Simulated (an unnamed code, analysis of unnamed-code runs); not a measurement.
Computed results, one entry a study.

**Moving an added electron between Fe sites in K2FeF5 (C2/m)**

The cell holds 64 atoms: 16 K, 8 Fe and 40 F. Its edges and angles: a = 9.290 Å, b = 11.530 Å, c = 14.215 Å, α = 40.6°, β = 95.0°, γ = 85.4°. It derives from K2FeF5 (space group C2/m). Nearest the centre at fractional (0.500, 0.500, 0.500): F53 at 2.15 Å, F57 at 2.15 Å, F52 at 2.15 Å, F64 at 2.16 Å, F34 at 2.18 Å, F39 at 2.24 Å, Fe23 at 2.28 Å, Fe18 at 2.35 Å. The cell carries charge −1.

- method: plane-wave PAW DFT, PBEsol+U; relaxation of all atoms of a supercell at fixed charge in a uniform background; PAW set soft_1 (and 3 further levels or steps)
- program: the unnamed code and analysis of the unnamed code runs 0.2.0
- settings of one run: cutoff 420 eV, 1×1×1 k-mesh, smearing width 0.01 eV, sites (17, 22), host order ferromagnetic, high spin, PAW set soft 1, cell from the host's, relaxed in a run of its own, Hubbard terms Fe d U_eff 4 eV
- cost: 14 runs, 8.9 min in all on 8 threads of Arm Neoverse V2, shared host (the runs of this entry)
- notes: The cell carries charge −1 in a uniform background. The run is spin-polarised, with a total moment of 39.00 μB a cell (absolute 39.14). One k-point samples the zone, so gaps and level spacings can miss the band edges. A straight line need not be the lowest path, so the true barrier at this U can be lower, or higher if the ends can still break their symmetry. The magnetic order was assumed and need not be the ground state. The total moment is locked, so a carrier of the other spin direction was not tried.
- barrier forward: 0.08 eV
- barrier backward: 0.08 eV
- distance of the two sites without the carrier: 4.65 Å
- carrier at the midpoint: shared

On this line the electron must cross 0.08 eV to hop 4.65 Å; both ends have the same energy within 0.005 eV. At the midpoint the lowest state found shares the carrier between both sites, and no finished start kept it on one. That fits an adiabatic hop but does not prove it, since self-interaction left by this U favours sharing too.

[Hosts, paths, dates, database ids (printed as entryN), source tags and the programs' standing remarks are cut or masked in the printed files.]
